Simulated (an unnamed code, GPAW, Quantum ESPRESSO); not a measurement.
# Simulated XPS, UPS and emission spectra of BeS, part 3 of 8

What would valence photoemission of BeS look like, and what sets its shape?

unnamed code, Quantum ESPRESSO 7.5 and GPAW 26.7.0; DFT, PBEsol, plane-wave PAW, default files, scalar-relativistic (the session's first sound run).

So far. Step 2 (Self-consistent run, DOS and bands): At this level the gap is 2.92 eV on the path.

The database entry behind the starting cell differs from later determinations by our own check (0.1 to 0.3 % short, probably kX units), so it need not match the best structure at ambient conditions.

## (4) The same cell in Quantum ESPRESSO

This step: DFT, PBEsol, plane waves, ultrasoft GBRV pseudopotentials, scalar-relativistic (Quantum ESPRESSO 7.5).

The main run's cell is run in Quantum ESPRESSO, with other potentials, to see which digits hang on the program.

scf.in reads:

```
&control
  calculation = 'scf'
  prefix = 'pes'
  outdir = './tmp'
  pseudo_dir = './pp'
  tprnfor = .true.
  tstress = .true.
/
&system
  ibrav = 0
  nat = 2
  ntyp = 2
  ecutwfc = 40.0
  ecutrho = 200.0
  occupations = 'smearing'
  nbnd = 13
  smearing = 'fd'
  degauss = 0.00147
/
&electrons
  conv_thr = 2e-09
  mixing_beta = 0.5
  electron_maxstep = 120
/
ATOMIC_SPECIES
S 32.0600 s_pbesol_v1.4.uspp.F.UPF
Be 9.0122 be_pbesol_v1.4.uspp.F.UPF
CELL_PARAMETERS angstrom
 0.000000000 2.425000000 2.425000000
 2.425000000 0.000000000 2.425000000
 2.425000000 2.425000000 0.000000000
ATOMIC_POSITIONS crystal
S 0.750000000 0.750000000 0.750000000
Be 0.000000000 0.000000000 0.000000000
K_POINTS automatic
10 10 10 0 0 0
```

Launch:

```
> OMP_NUM_THREADS=1 mpirun -n 4 pw.x -nk 4 -in scf.in > scf.out
```

The log of the run:

```text
Program PWSCF v.7.5 starts

     This program is part of the open-source Quantum ESPRESSO suite
     for quantum simulation of materials; please cite
         "P. Giannozzi et al., J. Phys.:Condens. Matter 21 395502 (2009);
         "P. Giannozzi et al., J. Phys.:Condens. Matter 29 465901 (2017);
         "P. Giannozzi et al., J. Chem. Phys. 152 154105 (2020);
          URL
     in publications or presentations arising from this work. More details at

     Parallel version (MPI & OpenMP), running on       4 processor cores
     Number of MPI processes:                 4
     Threads/MPI process:                     1

     MPI processes distributed on     1 nodes
     402202 MiB available memory on the printing compute node when the environment starts

     Current dimensions of program PWSCF are:
     Max number of different atomic species (ntypx) = 10
     Max number of k-points (npk) =  40000
     Max angular momentum in pseudopotentials (lmaxx) =  4
     Message from routine setup:
     using ibrav=0 with symmetry is DISCOURAGED, use correct ibrav instead

     K-points division:     npool     =       4
     Subspace diagonalization in iterative solution of the eigenvalue problem:
     a serial algorithm will be used

     G-vector sticks info
     --------------------
     sticks:   dense  smooth     PW     G-vecs:    dense   smooth      PW
     Sum         583     463    151                 9257     6615    1243

     Using Slab Decomposition

     bravais-lattice index     =            0
     lattice parameter (alat)  =       6.4808  a.u.
     unit-cell volume          =     192.4695 (a.u.)^3
     number of atoms/cell      =            2
     number of atomic types    =            2
     number of electrons       =        10.00
     number of Kohn-Sham states=           13
     kinetic-energy cutoff     =      40.0000  Ry
     charge density cutoff     =     200.0000  Ry
     scf convergence threshold =      2.0E-09
     mixing beta               =       0.5000
     number of iterations used =            8  plain     mixing
     Exchange-correlation= SLA  PW   PSX  PSC
                           (   1   4  10   8   0   0   0)

     celldm(1)=   6.480755  celldm(2)=   0.000000  celldm(3)=   0.000000
     celldm(4)=   0.000000  celldm(5)=   0.000000  celldm(6)=   0.000000

     crystal axes: (cart. coord. in units of alat)
               a(1) = (   0.000000   0.707107   0.707107 )
               a(2) = (   0.707107   0.000000   0.707107 )
               a(3) = (   0.707107   0.707107   0.000000 )

     reciprocal axes: (cart. coord. in units 2 pi/alat)
               b(1) = ( -0.707107  0.707107  0.707107 )
               b(2) = (  0.707107 -0.707107  0.707107 )
               b(3) = (  0.707107  0.707107 -0.707107 )

     PseudoPot. # 1 for S  read from file:
     ./pp/s_pbesol_v1.4.uspp.F.UPF
     Pseudo is Ultrasoft + core correction, Zval =  6.0
     Generated by new atomic code, or converted to UPF format
     Using radial grid of  907 points,  6 beta functions with:
                l(1) =   0
                l(2) =   0
                l(3) =   1
                l(4) =   1
                l(5) =   2
                l(6) =   2
     Q(r) pseudized with  8 coefficients,  rinner =    1.300   1.300   1.300
                                                       1.300   1.300

     PseudoPot. # 2 for Be read from file:
     ./pp/be_pbesol_v1.4.uspp.F.UPF
     Pseudo is Ultrasoft, Zval =  4.0
     Generated by new atomic code, or converted to UPF format
     Using radial grid of  769 points,  6 beta functions with:
                l(1) =   0
                l(2) =   0
                l(3) =   0
                l(4) =   1
                l(5) =   1
                l(6) =   2
     Q(r) pseudized with 10 coefficients,  rinner =    1.000   1.000   1.000
                                                       1.000   1.000

     atomic species   valence    mass     pseudopotential
     S                 6.00    32.06000     S ( 1.00)
     Be                4.00     9.01220     Be( 1.00)

     24 Sym. Ops. (no inversion) found

   Cartesian axes

     site n.     atom                  positions (alat units)
         1        S      tau(   1) = (   1.0606602   1.0606602   1.0606602  )
         2        Be     tau(   2) = (   0.0000000   0.0000000   0.0000000  )

     number of k points=    47  Fermi-Dirac smearing, width (Ry)=  0.0015
                       cart. coord. in units 2pi/alat
        k(    1) = (   0.0000000   0.0000000   0.0000000), wk =   0.0020000
        k(    2) = (   0.0707107   0.0707107  -0.0707107), wk =   0.0160000
        k(    3) = (   0.1414214   0.1414214  -0.1414214), wk =   0.0160000
        k(    4) = (   0.2121320   0.2121320  -0.2121320), wk =   0.0160000
        k(    5) = (   0.2828427   0.2828427  -0.2828427), wk =   0.0160000
        k(    6) = (  -0.3535534  -0.3535534   0.3535534), wk =   0.0080000
        k(    7) = (   0.1414214  -0.0000000   0.0000000), wk =   0.0120000
        k(    8) = (   0.2121320   0.0707107  -0.0707107), wk =   0.0480000
        k(    9) = (   0.2828427   0.1414214  -0.1414214), wk =   0.0480000
        k(   10) = (   0.3535534   0.2121320  -0.2121320), wk =   0.0480000
        k(   11) = (  -0.2828427  -0.4242641   0.4242641), wk =   0.0480000
        k(   12) = (  -0.2121320  -0.3535534   0.3535534), wk =   0.0480000
        k(   13) = (  -0.1414214  -0.2828427   0.2828427), wk =   0.0480000
        k(   14) = (  -0.0707107  -0.2121320   0.2121320), wk =   0.0480000
        k(   15) = (   0.0000000  -0.1414214   0.1414214), wk =   0.0240000
        k(   16) = (   0.2828427  -0.0000000   0.0000000), wk =   0.0120000
[...]
k(   40) = (   0.0000000  -0.2828427   0.4242641), wk =   0.0480000
        k(   41) = (  -0.1414214  -0.5656854   0.7071068), wk =   0.0480000
        k(   42) = (  -0.0707107  -0.4949747   0.6363961), wk =   0.0960000
        k(   43) = (  -0.0000000  -0.4242641   0.5656854), wk =   0.0480000
        k(   44) = (  -0.7071068   0.1414214   0.0000000), wk =   0.0240000
        k(   45) = (  -0.1414214  -0.4242641   0.7071068), wk =   0.0480000
        k(   46) = (  -0.0707107  -0.3535534   0.6363961), wk =   0.0480000
        k(   47) = (  -0.7071068   0.2828427   0.0000000), wk =   0.0240000

     Dense  grid:     9257 G-vectors     FFT dimensions: (  30,  30,  30)

     Smooth grid:     6615 G-vectors     FFT dimensions: (  27,  27,  27)

[...]
-92.4798  -8.1232   4.6328   5.3368   5.3368  10.9692  11.3058  11.3058
    12.1217  17.5577  17.5577  20.0713  21.8598

          k = 0.1414 0.1414-0.1414 (   827 PWs)   bands (ev):

   -92.4795  -7.7943   2.9764   5.0322   5.0322  10.9308  11.7868  11.7868
    13.7932  17.0678  17.0678  19.6853  22.4123

          k = 0.2121 0.2121-0.2121 (   827 PWs)   bands (ev):

   -92.4796  -7.3134   1.3321   4.7212   4.7212  10.8892  12.0349  12.0349
    15.3194  17.5108  17.5108  19.4737  23.1475

          k = 0.2828 0.2828-0.2828 (   820 PWs)   bands (ev):

   -92.4795  -6.8288   0.0957   4.5060   4.5060  10.8523  11.9862  11.9862
    16.2189  18.8979  18.8979  19.8891  22.8935

          k =-0.3536-0.3536 0.3536 (   832 PWs)   bands (ev):

   -92.4797  -6.6076  -0.3830   4.4304   4.4304  10.8373  11.9279  11.9279
    16.4588  20.1358  20.1358  20.4845  22.2242

          k = 0.1414-0.0000 0.0000 (   841 PWs)   bands (ev):

   -92.4797  -8.0849   4.8010   5.0646   5.0646  10.7055  11.7018  11.7018
    12.0399  16.6274  18.2706  20.5074  22.2458

          k = 0.2121 0.0707-0.0707 (   830 PWs)   bands (ev):

   -92.4796  -7.8270   3.4883   4.6868   4.9040  10.7409  11.8935  12.3345
    13.1737  16.0713  18.1647  20.5843  22.4666

          k = 0.2828 0.1414-0.1414 (   832 PWs)   bands (ev):

   -92.4796  -7.3937   1.8812   4.3713   4.5877  10.9515  12.0489  12.7142
    13.9806  16.9339  18.4100  20.1868  23.0434

          k = 0.3536 0.2121-0.2121 (   823 PWs)   bands (ev):

   -92.4795  -6.8979   0.5274   4.2058   4.2276  11.0295  12.0213  12.6480
    15.0721  18.2487  19.5143  20.1386  22.8958

          k =-0.2828-0.4243 0.4243 (   821 PWs)   bands (ev):

   -92.4795  -6.5667  -0.2125   3.9505   4.2187  11.0930  11.9529  12.4253
    16.2659  18.8663  20.1352  20.8162  22.2332

          k =-0.2121-0.3536 0.3536 (   822 PWs)   bands (ev):

   -92.4795  -6.6416  -0.0542   3.8248   4.4007  11.2157  12.0126  12.2729
    16.2991  18.4566  19.3595  20.8811  22.3268

          k =-0.1414-0.2828 0.2828 (   820 PWs)   bands (ev):

   -92.4795  -7.0604   0.9288   3.8859   4.7115  11.3268  12.1632  12.2058
    15.2291  16.8527  19.3773  20.1130  22.8195

          k =-0.0707-0.2121 0.2121 (   830 PWs)   bands (ev):

   -92.4796  -7.5541   2.3846   4.1512   5.0697  11.3496  11.8633  12.2062
    14.0736  16.1821  18.1397  20.3674  22.7138

          k = 0.0000-0.1414 0.1414 (   835 PWs)   bands (ev):

   -92.4797  -7.9365   3.8389   4.6701   5.3332  11.1844  11.4205  11.7571
    13.0239  16.5754  17.6374  20.4523  22.2904

          k = 0.2828-0.0000 0.0000 (   833 PWs)   bands (ev):

   -92.4797  -7.6467   3.4328   4.2452   4.2452  10.1428  12.5031  13.2008
    13.2008  15.7750  18.8842  21.6783  23.4910

          k = 0.3536 0.0707-0.0707 (   830 PWs)   bands (ev):

[...]
k = 0.4243 0.1414-0.1414 (   816 PWs)   bands (ev):

[...]
k =-0.2121-0.4950 0.4950 (   822 PWs)   bands (ev):

[...]
k =-0.1414-0.4243 0.4243 (   827 PWs)   bands (ev):

[...]
k =-0.0707-0.3536 0.3536 (   819 PWs)   bands (ev):

[...]
k = 0.0000-0.2828 0.2828 (   831 PWs)   bands (ev):

[...]
k = 0.4243 0.0000-0.0000 (   829 PWs)   bands (ev):

[...]
k = 0.4950 0.0707-0.0707 (   821 PWs)   bands (ev):

[...]
k =-0.1414-0.5657 0.5657 (   814 PWs)   bands (ev):

[...]
k =-0.0707-0.4950 0.4950 (   821 PWs)   bands (ev):

[...]
k =-0.0000-0.4243 0.4243 (   812 PWs)   bands (ev):

[...]
k = 0.5657-0.0000 0.0000 (   806 PWs)   bands (ev):

[...]
k =-0.0707-0.6364 0.6364 (   813 PWs)   bands (ev):

[...]
k = 0.0000-0.5657 0.5657 (   810 PWs)   bands (ev):

[...]
k =-0.7071 0.0000 0.0000 (   806 PWs)   bands (ev):

[...]
k = 0.2828 0.1414 0.0000 (   833 PWs)   bands (ev):

[...]
k = 0.3536 0.2121-0.0707 (   824 PWs)   bands (ev):

[...]
k =-0.2828-0.4243 0.5657 (   817 PWs)   bands (ev):

[...]
k =-0.2121-0.3536 0.4950 (   824 PWs)   bands (ev):

[...]
k = 0.4243 0.1414-0.0000 (   826 PWs)   bands (ev):

[...]
k =-0.2121-0.4950 0.6364 (   822 PWs)   bands (ev):

[...]
k =-0.1414-0.4243 0.5657 (   824 PWs)   bands (ev):

[...]
k =-0.0707-0.3536 0.4950 (   819 PWs)   bands (ev):

[...]
k = 0.0000-0.2828 0.4243 (   818 PWs)   bands (ev):

   -92.4794  -6.6507   1.0239   2.3818   3.9952  11.7638  12.0545  13.6657
    14.8595  17.1385  19.3864  21.9674  23.8637

          k =-0.1414-0.5657 0.7071 (   815 PWs)   bands (ev):

   -92.4794  -6.3090   0.8715   2.6305   2.8516   9.5097  11.1685  15.4827
    16.9971  19.3591  20.8502  21.7612  23.7821

          k =-0.0707-0.4950 0.6364 (   814 PWs)   bands (ev):

   -92.4793  -6.0920   0.7721   1.8731   2.7875  10.0475  12.1202  15.1515
    16.7741  18.3180  20.4915  21.9711  24.1230

          k =-0.0000-0.4243 0.5657 (   818 PWs)   bands (ev):

   -92.4794  -6.0947   0.9923   1.2662   3.0763  10.5739  13.6250  14.7614
    15.3914  17.3488  19.2092  22.9200  24.8619

          k =-0.7071 0.1414 0.0000 (   812 PWs)   bands (ev):

   -92.4793  -6.0408   0.5686   2.4685   2.5171   9.2350  10.9535  17.0738
    17.2524  20.0489  20.0674  22.0751  23.1126

          k =-0.1414-0.4243 0.7071 (   828 PWs)   bands (ev):

   -92.4796  -6.1961   0.8596   1.9092   2.8352  11.3638  12.5378  13.5249
    16.5612  17.4636  19.9956  22.5504  24.3152

          k =-0.0707-0.3536 0.6364 (   824 PWs)   bands (ev):

   -92.4795  -6.0700   0.9127   1.6220   2.5733  11.6381  12.8130  14.3769
    14.8410  17.9269  20.6051  21.9386  24.2834

          k =-0.7071 0.2828 0.0000 (   812 PWs)   bands (ev):

   -92.4793  -6.0086   1.0067   1.7767   2.1287  11.1409  12.6574  14.5416
    15.0931  19.6588  19.8082  22.2581  23.7551

     the Fermi energy is     6.7809 ev

!    total energy              =     -52.27173236 Ry
     estimated scf accuracy    <          6.5E-11 Ry
     smearing contrib. (-TS)   =       0.00000000 Ry
     internal energy E=F+TS    =     -52.27173236 Ry

     The total energy is F=E-TS. E is the sum of the following terms:
     one-electron contribution =     -16.62941316 Ry
     hartree contribution      =       7.92582113 Ry
     xc contribution           =     -13.35531251 Ry
     ewald contribution        =     -30.21282782 Ry

     convergence has been achieved in   7 iterations

     Forces acting on atoms (cartesian axes, Ry/au):

     atom    1 type  1   force =     0.00000000    0.00000000    0.00000000
     atom    2 type  2   force =    -0.00000000   -0.00000000    0.00000000

     Total force =     0.000000     Total SCF correction =     0.000000

     Computing stress (Cartesian axis) and pressure

          total   stress  (Ry/bohr**3)                   (kbar)     P=       -8.00
  -0.00005438   0.00000000  -0.00000000           -8.00        0.00       -0.00
   0.00000000  -0.00005438  -0.00000000            0.00       -8.00       -0.00
  -0.00000000  -0.00000000  -0.00005438           -0.00       -0.00       -8.00

     XML data file, charge density, pseudopotentials, collected wavefunctions

     Called by init_run:

     Called by electrons:

     Called by c_bands:

     Called by *egterg:

     Called by h_psi:

     General routines

     Parallel routines

=------------------------------------------------------------------------------=
   JOB DONE.
=------------------------------------------------------------------------------=
```

Numbers from this step:

```yaml
free_energy: -711.1931 eV
fermi_energy: 6.781 eV
pressure: -0.8 GPa
gap_on_the_k_mesh: 2.928 eV
```

At this level the gap is 2.93 eV on the k-mesh of the self-consistent run, which can miss the band edges.

(Continued in part 4 of 8.)

[Logs are printed without paths, hosts, clocks, repeated set-up lines and the standing remarks that a program may print on its own settings, such as how far it seeks lower states.]

[Hosts, paths, dates, database ids (printed as entryN), source tags and the programs' standing remarks are cut or masked in the printed files.]

[Maps of the electrostatic potential energy from the unnamed code leave out the sawtooth potential of an applied field or a dipole correction, so their vacuum need not be flat; work functions include it.]

[Peak lists hold at most the 14 tallest peaks of each spectrum; further lines can be left out.]
